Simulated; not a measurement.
**V_Mg (−1) in a 32-atom cell of MgS (F-43m)**

One charge state (−1) of a vacancy in MgS (F-43m), run in a cell of 32 host atoms with 1 Mg taken out.

Calculated with an electronic-structure code; plane-wave PAW DFT, PBEsol; relaxation of all atoms of a supercell at fixed charge in a uniform background.

## (1) The structure

The cell holds 31 atoms: 15 Mg and 16 S. Cell: a = 9.789 Å, b = 9.789 Å, c = 9.789 Å, α = 109.5°, β = 109.5°, γ = 109.5°. It derives from MgS (space group F-43m). Nearest the centre at fractional (0.250, 0.500, 0.250): S22 at 2.45 Å, S17 at 2.45 Å, S26 at 2.45 Å, S23 at 2.45 Å, Mg3 at 4.00 Å, Mg4 at 4.00 Å, Mg6 at 4.00 Å, Mg9 at 4.00 Å. The cell carries charge −1.

The host's dielectric constants go in as inputs: 4.14 for the electrons alone, 6.69 with the ions, from a response run on this crystal (DFPT, PBEsol) at that run's own cell.

The cell's shortest repeat is 9.8 Å.

The run is spin-polarised, with the moment locked to 1 μB.

## (2) Relaxing the atoms, PBEsol

Each atom starts 0.05 Å or so off its site in a random direction: a symmetric start keeps its symmetry, and would miss off-centre moves and Jahn–Teller distortions. Forces are taken at one point at (¼, ¼, ¼). The cell holds 1 electron more than the neutral one, with a uniform background that keeps it neutral on the whole. The electron count is odd, so at least one spin is unpaired; this run locks the moment at 1 μB.

File qm1_M1.relax/input.yaml:

```yaml
crystal:
  lattice:
    - [-5.6515324, 5.6515324, -5.6515324]
    - [5.6515324, 5.6515324, 5.6515324]
    - [5.6515324, -5.6515324, -5.6515324]
  atoms:
    - { symbol: Mg, position: [0.0, 0.0, 0.0] }
    - { symbol: Mg, position: [0.0, 0.25, 0.75] }
    - { symbol: Mg, position: [0.0, 0.5, 0.5] }
    - { symbol: Mg, position: [0.0, 0.75, 0.25] }
    - { symbol: Mg, position: [0.25, 0.0, 0.75] }
    - { symbol: Mg, position: [0.25, 0.25, 0.5] }
    - { symbol: Mg, position: [0.25, 0.5, 0.25] }
    - { symbol: Mg, position: [0.25, 0.75, 0.0] }
    - { symbol: Mg, position: [0.5, 0.0, 0.5] }
    - { symbol: Mg, position: [0.5, 0.25, 0.25] }
    - { symbol: Mg, position: [0.5, 0.5, 0.0] }
    - { symbol: Mg, position: [0.5, 0.75, 0.75] }
    - { symbol: Mg, position: [0.75, 0.0, 0.25] }
    - { symbol: Mg, position: [0.75, 0.25, 0.0] }
    - { symbol: Mg, position: [0.75, 0.5, 0.75] }
    - { symbol: Mg, position: [0.75, 0.75, 0.5] }
    - { symbol: S, position: [0.0, 0.0, 0.25] }
    - { symbol: S, position: [0.0, 0.25, 0.0] }
    - { symbol: S, position: [0.0, 0.5, 0.75] }
    - { symbol: S, position: [0.0, 0.75, 0.5] }
    - { symbol: S, position: [0.25, 0.0, 0.0] }
    - { symbol: S, position: [0.25, 0.25, 0.75] }
    - { symbol: S, position: [0.25, 0.5, 0.5] }
    - { symbol: S, position: [0.25, 0.75, 0.25] }
    - { symbol: S, position: [0.5, 0.0, 0.75] }
    - { symbol: S, position: [0.5, 0.25, 0.5] }
    - { symbol: S, position: [0.5, 0.5, 0.25] }
    - { symbol: S, position: [0.5, 0.75, 0.0] }
    - { symbol: S, position: [0.75, 0.0, 0.5] }
    - { symbol: S, position: [0.75, 0.25, 0.25] }
    - { symbol: S, position: [0.75, 0.5, 0.0] }
    - { symbol: S, position: [0.75, 0.75, 0.75] }
  supercell: [1, 1, 1]
  defects: [{ vacancy: 6 }]
total_charge: -1
basis:
  ecutwfc: 420
  xc_grid: 2
hamiltonian:
  xc: pbesol
kpoints:
  mp_grid: { grid: [1, 1, 1], shift: [0.25, 0.25, 0.25] }
magnetization:
  spin_polarized: true
  initial_magnetization: 1
  spin_locking: { lock_magnetization: hard }
scf:
  occupations: { method: fixed }
  max_iter: 100
output:
  forces: true
  charged_corrections:
    epsilon: 4.14
    static_epsilon: 6.69
    defect_position: [0.25, 0.5, 0.25]
relax:
  f_tol: 0.02
  max_steps: 60
  random_displacement: { amplitude: 0.05, seed: 6192 }
checkpoint:
  write: "../qm1_M1.relax.run"
  compress: false
  write_wavefunctions: true
  write_every: 100000
```

Run with:

```console
dft run input.yaml --threads 4 --pin off --max-ram 9420MiB --backend cpu --events-out ev --progress --plain --runs-dir out
```

Numbers of over 12 decimals in the logs are rounded to 6 here.

Output:

```text
[... repeated set-up lines and file paths are left out, and long positions are rounded to six places ...]
Engine: dft, x86_64-unknown-linux-gnu
Pseudopotentials: kind: paw
Pseudopotential: Mg, paw, valence charge 10, recommended cutoff 420 eV (normal), Mg.paw
Pseudopotential: S, paw, valence charge 6, recommended cutoff 420 eV (normal), S.paw
Functional definition: PBEsol
  exchange = pbesol_x
  correlation = pbesol_c
Crystal: 31 atoms, lattice volume = 722.036 Å³
Basis set: ecut = 420 eV, 14171 PW (Γ), exchange–correlation on 144×144×144 points (8 copies of the dense FFT grid, shifted against one another)
Bands: 155, of which v1, the nominal top of the filled ones, is band 124 counted from 1 (123 counted from 0)
Symmetry: 1 space group operations
k-points: 1
Non-local potential: Mg, projectors of the file, l = 0: 3, l = 1: 2, l = 2: 1
Non-local potential: S, projectors of the file, l = 0: 2, l = 1: 2, l = 2: 2
PAW form: soft (Blöchl's): semilocal exchange-correlation on the pseudo side does not see the compensation charge
PAW frozen core: Mg, regenerated for the run's functional, and the local potential with it (the file was generated under x = pbe(κ = 0.804, μ = 0.219515), c = pbe(β = 0.066725))
PAW frozen core: S, regenerated for the run's functional, and the local potential with it (the file was generated under x = pbe(κ = 0.804, μ = 0.219515), c = pbe(β = 0.066725))
PAW one-centre angular grid: Mg, 110 points (default); XC on 64 Gauss nodes
PAW one-centre angular grid: S, 110 points (default); XC on 64 Gauss nodes
Initial density: superposition of atomic densities (chi_scale 0.1, normalization cell, long waves kept (reshape's long-wave potential 0.15 eV rms))
Starting moments: Σ|m| = 1 μB on 31 of 31 sites
Initial wavefunctions: pseudopotential atomic-orbital guess
Functional: x = pbesol(κ = 0.804, μ = 0.123457), c = pbesol(β = 0.046)
iter 1 solved again at ethr=3.09e-3 eV; its pass at ethr=3.10e-3 eV (dr2=7.64e0 eV) is discarded
SCF iter   1: F=—  HF=-42875.321537 eV  |F-HF|=—  |Δ(HF+E_count)|=         —  Δρ=1.77e-2 (↑1.45e-2 ↓1.77e-2)  dr2=7.64e0  dr2_m=1.15e-1  M=1.000 μB ∫|m|=1.024 μB  β_m=0.30  ethr=3.09e-3  ⟨swp⟩=1.0  Hψ=1391  notcnv=0  defer=48
preconditioner: auto → Resta (q_TF=auto, 2.282 Å⁻¹)  ε∞=3.6  [insulator: Δε(μ)=0.022 eV  Ē_g=9.719 eV  n_scr=140 (ndim 8)  ℏωp=15.6 eV  f_vac=0.002  ε∞_Penn≈3.6]
spin=Collinear: Resta preconditioning applied to the charge; magnetization (m = ρ↑ − ρ↓) channel mixes plain (no charge-response kernel on spin).
SCF iter   2: F=—  HF=-42874.541332 eV  |F-HF|=—  |Δ(HF+E_count)|=   7.80e-1  Δρ=1.43e-2 (↑1.04e-2 ↓1.43e-2)  dr2=5.09e0  dr2_m=1.33e-1  M=1.000 μB ∫|m|=1.039 μB  β_m=0.51  ethr=3.09e-3  ⟨swp⟩=2.0  Hψ=262  notcnv=0  defer=48
SCF iter   3: F=—  HF=-42874.269996 eV  |F-HF|=—  |Δ(HF+E_count)|=   2.71e-1  Δρ=1.04e-2 (↑5.93e-3 ↓1.04e-2)  dr2=2.78e0  dr2_m=1.02e-1  M=1.000 μB ∫|m|=1.067 μB  β_m=0.56  ethr=2.06e-3  ⟨swp⟩=2.0  Hψ=340  notcnv=0  defer=50
SCF iter   4: F=—  HF=-42874.195846 eV  |F-HF|=—  |Δ(HF+E_count)|=   7.41e-2  Δρ=9.23e-3 (↑1.58e-3 ↓9.23e-3)  dr2=2.07e0  dr2_m=1.28e-1  M=1.000 μB ∫|m|=1.092 μB  β_m=0.54  ethr=1.13e-3  ⟨swp⟩=2.0  Hψ=310  notcnv=0  defer=57
SCF iter   5: F=—  HF=-42874.143914 eV  |F-HF|=—  |Δ(HF+E_count)|=   5.19e-2  Δρ=8.19e-3 (↑1.27e-3 ↓8.19e-3)  dr2=1.62e0  dr2_m=1.02e-1  M=1.000 μB ∫|m|=1.094 μB  β_m=0.50  ethr=8.37e-4  ⟨swp⟩=2.0  Hψ=264  notcnv=0  defer=50
SCF iter   6: F=—  HF=-42874.016082 eV  |F-HF|=—  |Δ(HF+E_count)|=   1.28e-1  Δρ=4.91e-3 (↑6.24e-4 ↓4.91e-3)  dr2=5.37e-1  dr2_m=4.10e-2  M=1.000 μB ∫|m|=1.081 μB  β_m=0.50  ethr=6.55e-4  ⟨swp⟩=2.0  Hψ=295  notcnv=0  defer=55
SCF iter   7: F=—  HF=-42874.024724 eV  |F-HF|=—  |Δ(HF+E_count)|=   8.64e-3  Δρ=6.58e-3 (↑4.46e-4 ↓6.58e-3)  dr2=1.01e0  dr2_m=6.99e-2  M=1.000 μB ∫|m|=1.087 μB  β_m=0.42  ethr=2.18e-4  ⟨swp⟩=1.5  Hψ=307  notcnv=0  defer=58
SCF iter   8: F=—  HF=-42874.032717 eV  |F-HF|=—  |Δ(HF+E_count)|=   7.99e-3  Δρ=6.67e-3 (↑3.00e-4 ↓6.67e-3)  dr2=1.03e0  dr2_m=7.10e-2  M=1.000 μB ∫|m|=1.088 μB  β_m=0.37  ethr=2.18e-4  ⟨swp⟩=1.5  Hψ=264  notcnv=0  defer=51
SCF iter   9: F=—  HF=-42874.005959 eV  |F-HF|=—  |Δ(HF+E_count)|=   2.68e-2  Δρ=3.39e-3 (↑1.90e-4 ↓3.39e-3)  dr2=2.67e-1  dr2_m=1.91e-2  M=1.000 μB ∫|m|=1.075 μB  β_m=0.40  ethr=2.18e-4  ⟨swp⟩=1.5  Hψ=264  notcnv=0  defer=49
SCF iter  10: F=—  HF=-42874.001950 eV  |F-HF|=—  |Δ(HF+E_count)|=   4.01e-3  Δρ=1.64e-3 (↑1.18e-4 ↓1.64e-3)  dr2=5.73e-2  dr2_m=4.44e-3  M=1.000 μB ∫|m|=1.071 μB  β_m=0.34  ethr=1.08e-4  ⟨swp⟩=1.0  Hψ=293  notcnv=0  defer=48
SCF iter  11: F=—  HF=-42874.008166 eV  |F-HF|=—  |Δ(HF+E_count)|=   6.22e-3  Δρ=5.17e-3 (↑1.22e-4 ↓5.17e-3)  dr2=6.14e-1  dr2_m=4.42e-2  M=1.000 μB ∫|m|=1.086 μB  β_m=0.44  ethr=2.32e-5  ⟨swp⟩=2.0  Hψ=318  notcnv=0  defer=54  recentre
SCF iter  12: F=—  HF=-42874.001837 eV  |F-HF|=—  |Δ(HF+E_count)|=   6.33e-3  Δρ=1.22e-3 (↑4.96e-5 ↓1.22e-3)  dr2=3.45e-2  dr2_m=2.45e-3  M=1.000 μB ∫|m|=1.073 μB  β_m=0.37  ethr=2.32e-5  ⟨swp⟩=1.0  Hψ=263  notcnv=0  defer=49
SCF iter  13: F=—  HF=-42874.001792 eV  |F-HF|=—  |Δ(HF+E_count)|=   4.59e-5  Δρ=1.31e-3 (↑3.49e-5 ↓1.31e-3)  dr2=3.98e-2  dr2_m=2.80e-3  M=1.000 μB ∫|m|=1.072 μB  β_m=0.37  ethr=1.40e-5  ⟨swp⟩=1.0  Hψ=263  notcnv=0  defer=48
[...]
Magnetization: 1.0000 μB (124.0000 up, 123.0000 down)
Absolute magnetization: 1.0713 μB (∫|ρ↑−ρ↓|, with the PAW one-centre terms)
Spin contamination: 0.0014 ħ² per cell (⟨S²⟩ above its minimum at these occupations)
Per-site moments (μB) at R_I (Å): [(-0.000345248, 0.988690), (0.000874216, 0.994064), (-0.000345925, 0.988769), [... 28 left out ...]
Free energy (F): -42874.376906 eV
Harris-Foulkes:  -42874.376906 eV  (|F-HF|=1.96e-10)
Internal energy: -42874.376906 eV  (E = F + TS)
E sigma→0 (E₀):  -42874.376906 eV
Fermi energy:    3.290344 (↑ 3.064033, ↓ 3.290344) eV
--- Per-component energies (eV) ---
  E_band       = -5609.378564
  E_kinetic    = 2869.733857
  E_local      = -29009.555068  (includes V_loc(G=0)·N_el)
  E_nonlocal   = 1896.756426
  E_hartree    = 10544.218134
  E_xc         = -1984.741396
  E_vxc        = -1977.441382  (∫ρ·V_xc dr)
  E_paw        = -13564.337948  (= ΣΔE_a)
  E_vpaw       = -477.308661  (= ΣTr[D̂ρ^β])
  E_aug_tail   = -0.000035  (compensation charges beyond the density's cutoff)
  E_ewald      = -13628.324998
  E_core_change = 1.874123  (= ΣΔE_core)
  E_smearing   = -0.000000  (= −TS)
  E_closure    = -0.000000  (closes the sum)
  E_deformation_potential = -10.194379  (in the stress; not in F)
  Σ components = -42874.376906   (vs F -42874.376906, Δ=0.00e0)
--- Forces (eV/Å), atoms counted from 1 ---
  atom   1  Mg     0.00008744    -0.00023313    -0.00000977
  atom   2  Mg    -0.00056725    -0.00026517     0.00032527
  atom   3  Mg    -0.00047606     0.00048023    -0.00088929
  atom   4  Mg     0.00067078    -0.00038332     0.00042151
  atom   5  Mg     0.00015313     0.00013743    -0.00010382
  atom   6  Mg     0.00099380    -0.00041371     0.00020718
  atom   7  Mg     0.00021938     0.00090194     0.00030411
  atom   8  Mg     0.00011280    -0.00016079    -0.00015482
  atom   9  Mg    -0.00108917    -0.00105019    -0.00066439
  atom  10  Mg    -0.00050248     0.00072195     0.00083117
  atom  11  Mg     0.00033956    -0.00090461     0.00020038
  atom  12  Mg    -0.00003920    -0.00018900    -0.00010910
  atom  13  Mg     0.00021034    -0.00076027     0.00063653
  atom  14  Mg     0.00012004     0.00001628    -0.00018612
  atom  15  Mg     0.00109566     0.00124613    -0.00080922
  atom  16  S     -0.00108804     0.00058378    -0.00023402
  atom  17  S      0.00062433     0.00043563     0.00035913
  atom  18  S     -0.00004640     0.00002589    -0.00101790
  atom  19  S      0.00086169    -0.00027137    -0.00055658
  atom  20  S     -0.00013819    -0.00119908    -0.00039242
  atom  21  S      0.00038469     0.00157807     0.00052016
  atom  22  S     -0.00002770    -0.00033278    -0.00050461
  atom  23  S     -0.00044177    -0.00015961     0.00045626
  atom  24  S      0.00008056     0.00111041     0.00010188
  atom  25  S     -0.00038957     0.00053353     0.00087273
  atom  26  S      0.00096553    -0.00081212     0.00004181
  atom  27  S     -0.00148336    -0.00102977     0.00066857
  atom  28  S      0.00102326    -0.00001491    -0.00009539
  atom  29  S      0.00028246    -0.00071288    -0.00061695
  atom  30  S     -0.00113276     0.00089206    -0.00023161
  atom  31  S     -0.00080535     0.00022800     0.00063018
  max |Σ_I F_I| component: 1.85e-6 eV/Å
--- Charged-cell corrections in eV (Makov–Payne, q = -1.000 e, ε = 6.690) ---
  F (periodic)     = -42874.376906  (uncorrected; the corrections below are reported, never added to it)
  E_corr1          = +0.346505  (monopole, q²α_M/2εL)
  F Makov-Payne    = -42874.030401  (F + E_corr1; no measured alignment; for a localised charge, not one spread in a band: unchecked)
  no potential alignment in this run, which stands beside a crystal: run the host's input off dft write-host-input, and read the two finished runs by dft place-levels (neither reads a slab, a wire or a sheet, whose cell leaves a vacuum)
--- Band table (eV) ---
  k-point 0 ↑: bands = ["-70.7753", "-70.7751", "-70.7125", "-70.6414", [... 147 left out ...] "10.1336", "10.5252", "10.5267", "10.5267"]
  k-point 0 ↓: bands = ["-70.7749", "-70.7747", "-70.7121", "-70.6413", [... 147 left out ...] "10.1553", "10.5433", "10.5433", "10.5441"]
--- Relaxed structure (7 steps of the walk, 7 accepted, 0 SCFs on fresh bases) ---
  F+E_penalty+E_count = -42874.37690578 eV   max|allowed force component| = 1.578e-3 eV/Å
  atoms:
    - { symbol: Mg, position: [-0.001943, -0.001515, -0.000892] }
    - { symbol: Mg, position: [0.004836, 0.252582, 0.759233] }
    - { symbol: Mg, position: [-0.000121, 0.500182, 0.502669] }
    - { symbol: Mg, position: [0.005774, 0.747781, 0.253486] }
    - { symbol: Mg, position: [0.249787, 0.000125, 0.750859] }
    - { symbol: Mg, position: [0.247225, 0.253494, 0.495878] }
    - { symbol: Mg, position: [0.252425, 0.747757, 0.006845] }
    - { symbol: Mg, position: [0.499732, 0.001860, 0.500790] }
    - { symbol: Mg, position: [0.494810, 0.253559, 0.248290] }
    - { symbol: Mg, position: [0.501580, 0.500171, 0.001015] }
    - { symbol: Mg, position: [0.493915, 0.746868, 0.742577] }
    - { symbol: Mg, position: [0.749833, 0.000228, 0.250911] }
    - { symbol: Mg, position: [0.758185, 0.252589, 0.005891] }
    - { symbol: Mg, position: [0.749802, 0.500179, 0.750918] }
    - { symbol: Mg, position: [0.741403, 0.746774, 0.494891] }
    - { symbol: S, position: [-0.001617, -0.003794, 0.249785] }
    - { symbol: S, position: [3.262739237139267e-5, 0.244652, 0.001088] }
    - { symbol: S, position: [0.000109, 0.500176, 0.753694] }
    - { symbol: S, position: [-0.002784, 0.750467, 0.502268] }
    - { symbol: S, position: [0.248733, -0.003799, -0.000531] }
    - { symbol: S, position: [0.250921, 0.249824, 0.748017] }
    - { symbol: S, position: [0.244103, 0.500187, 0.500732] }
    - { symbol: S, position: [0.255542, 0.755672, 0.256623] }
    - { symbol: S, position: [0.502368, 0.004150, 0.753761] }
    - { symbol: S, position: [0.499517, 0.252666, 0.500586] }
    - { symbol: S, position: [0.499522, 0.500160, 0.245154] }
    - { symbol: S, position: [0.501277, 0.750531, -0.001622] }
    - { symbol: S, position: [0.752695, 0.004141, 0.503437] }
    - { symbol: S, position: [0.746936, 0.249889, 0.251980] }
    - { symbol: S, position: [0.752600, 0.500184, 0.001235] }
    - { symbol: S, position: [0.747025, 0.747691, 0.748096] }
[key lines of the parts left out:]
SCF converged after 11 iterations
```

Elapsed: 1.7 min, on 4 threads of Intel Xeon Platinum 8259CL at 2.50GHz (Skylake/Cascade Lake), shared host; peak memory 1.6 GiB.

Step by step:

```tsv
step	energy less that of the first step (eV)	largest force component (eV/Å)
1	0.0000	0.6285
2	-0.3226	0.2463
3	-0.3293	0.1347
4	-0.3734	0.0445
5	-0.3744	0.0217
6	-0.3748	0.0153
7	-0.3750	0.0016
```

The atoms that moved most (Å, from the sites as typed, ahead of the random displacement, the mean shift of all atoms taken out):

```tsv
atom	dx	dy	dz	length
Mg15	-0.006	-0.033	0.062	0.071
Mg9	0.033	0.006	0.062	0.070
Mg7	0.005	-0.033	-0.062	0.070
Mg13	-0.005	0.033	-0.062	0.070
Mg4	-0.033	0.006	-0.062	0.070
Mg2	0.032	-0.005	-0.062	0.070
Mg6	0.005	0.032	0.062	0.070
Mg11	-0.032	-0.005	0.062	0.070
```

The relaxed structure:

```xyz
31
Lattice="-5.6515 5.6515 -5.6515 5.6515 5.6515 5.6515 5.6515 -5.6515 -5.6515" Properties=species:S:1:pos:R:3 pbc="T T T"
Mg   -0.0026   -0.0145    0.0075
Mg    5.6910   -2.8360   -2.8907
Mg    5.6683   -0.0147   -0.0134
Mg    5.6261    2.8262    2.7609
Mg    2.8325   -2.8311   -5.6545
Mg    2.8379    0.0274   -2.7670
Mg    2.8381    5.6139    2.7607
Mg    0.0165    0.0045   -5.6440
Mg    0.0398    2.8262   -2.7667
Mg   -0.0022    5.6557   -0.0137
Mg    5.6263    2.8156   -2.7671
Mg   -2.8184    2.8210   -5.6545
Mg   -2.8241    5.6791   -2.8907
Mg    2.8331    2.8205   -5.6546
Mg    2.8272    5.6136   -2.7665
S     1.3994   -1.4422   -1.4240
S     1.3886    1.3767    1.3763
S     7.0857   -1.4321   -1.4334
S     7.0956    1.3870    1.4184
S    -1.4302    1.3872   -1.4242
S     4.2212   -1.3975   -4.2336
S     4.2772    1.3765   -1.3826
S     4.2768    4.2646    1.3762
S     1.4442   -1.3973   -7.0756
S     1.4340    1.4219   -4.2242
S     1.3891    4.2642   -1.3819
S     1.3995    7.0838    1.4178
S    -1.3853    1.4321   -7.0757
S    -1.3850    4.2095   -4.2332
S    -1.4196    7.0732   -1.4335
S     4.2317    4.2196   -4.2241
```

The largest force component ends at 0.0016 eV/Å, within the tolerance of 0.02 eV/Å. The energy fell by 0.38 eV, counted from the randomly displaced start.

Neighbours of the ideal centre at the end:

```tsv
atom	distance (Å)
S26	2.458
S17	2.462
S23	2.464
S22	2.474
Mg2	3.923
Mg7	3.924
Mg9	3.926
Mg15	3.928
Mg13	3.931
Mg4	3.932
Mg6	3.935
Mg11	3.937
```

## (3) A series in k-points

File qm1_M1.kg/input.yaml:

```yaml
crystal:
  checkpoint: "../qm1_M1.relax.run"
  host: checkpoint
total_charge: -1
basis:
  ecutwfc: 420
  xc_grid: 2
hamiltonian:
  xc: pbesol
kpoints:
  mp_grid: { grid: [1, 1, 1] }
magnetization:
  spin_polarized: true
  initial_magnetization: 1
  spin_locking: { lock_magnetization: hard }
scf:
  occupations: { method: fixed }
  max_iter: 100
output:
  forces: true
  charged_corrections:
    epsilon: 4.14
    static_epsilon: 6.69
    defect_position: [0.25, 0.5, 0.25]
  eigenvalues: true
checkpoint:
  read: "../qm1_M1.relax.run"
  write: "../qm1_M1.kg.run"
  compress: false
  write_wavefunctions: false
  write_every: 100000
```

Single points on the same structure, on Intel Xeon Platinum 8259CL at 2.50GHz (Skylake/Cascade Lake), shared host:

```tsv
setting	threads	energy less the last (eV)	largest force (eV/Å)	SCF cycles	time	peak memory (GiB)
1x1x1 Gamma-centred	4	0.7335	0.014	12	11 s	1.1
1x1x1 shifted 0.25 0.25 0.25	4	0.2244	0.002	3	8.8 s	1.5
2x2x2 Gamma-centred	4	-0.0077	0.041	10	51 s	3.0
2x2x2 shifted 0.5 0.5 0.5	4	0.0000	0.041	50	2 min	2.5
3x3x3 Gamma-centred	4	0.0011	0.035	45	5.7 min	3.7
4x4x4 shifted 0.5 0.5 0.5	4	0.0000	0.035	51	13 min	5.6
```

## (4) Outcome

```json
{"charge": "−1", "total moment": "1.00 μB, locked in the input", "energy gained in the first finished relaxation of this state as set up": "0.38 eV, from the randomly displaced start", "largest displacement from the ideal sites": "0.07 Å", "atoms nearest to the centre": "S 2.46, S 2.46, S 2.46, S 2.47, Mg 3.92, Mg 3.92, Mg 3.93, Mg 3.93, Mg 3.93, Mg 3.93, Mg 3.94, Mg 3.94 Å"}
```

What this shows: At charge −1 the cell relaxes by 0.38 eV from its start (a figure that depends in part on that start) in its first finished relaxation; after the last one (PBEsol) atoms stand up to 0.07 Å from the ideal sites. The energy fell by 0.375 eV from the randomly displaced start; against the sites as typed, Mg15 ends farthest off, by 0.07 Å, once the mean shift is taken out. The character of the states at the filling edge was not obtained, because no run with that analysis finished for this charge. Keep in mind: one k-point off the zone centre stands for the whole zone; PBEsol makes the gap too small and tends to spread out bound carriers.

[Logs are printed without paths, hosts, clocks, repeated set-up lines and the standing remarks that a program may print on its own settings, such as how far it seeks lower states.]

[Hosts, paths, dates, database ids (printed as entryN), source tags and the programs' standing remarks are cut or masked in the printed files.]

[A defect's name tells the site on which it was built; relaxed atoms can leave that site.]

[For some hosts the program warned that the k-mesh of the response run may be too coarse for force constants and the static dielectric constant; such warnings are not shown here.]
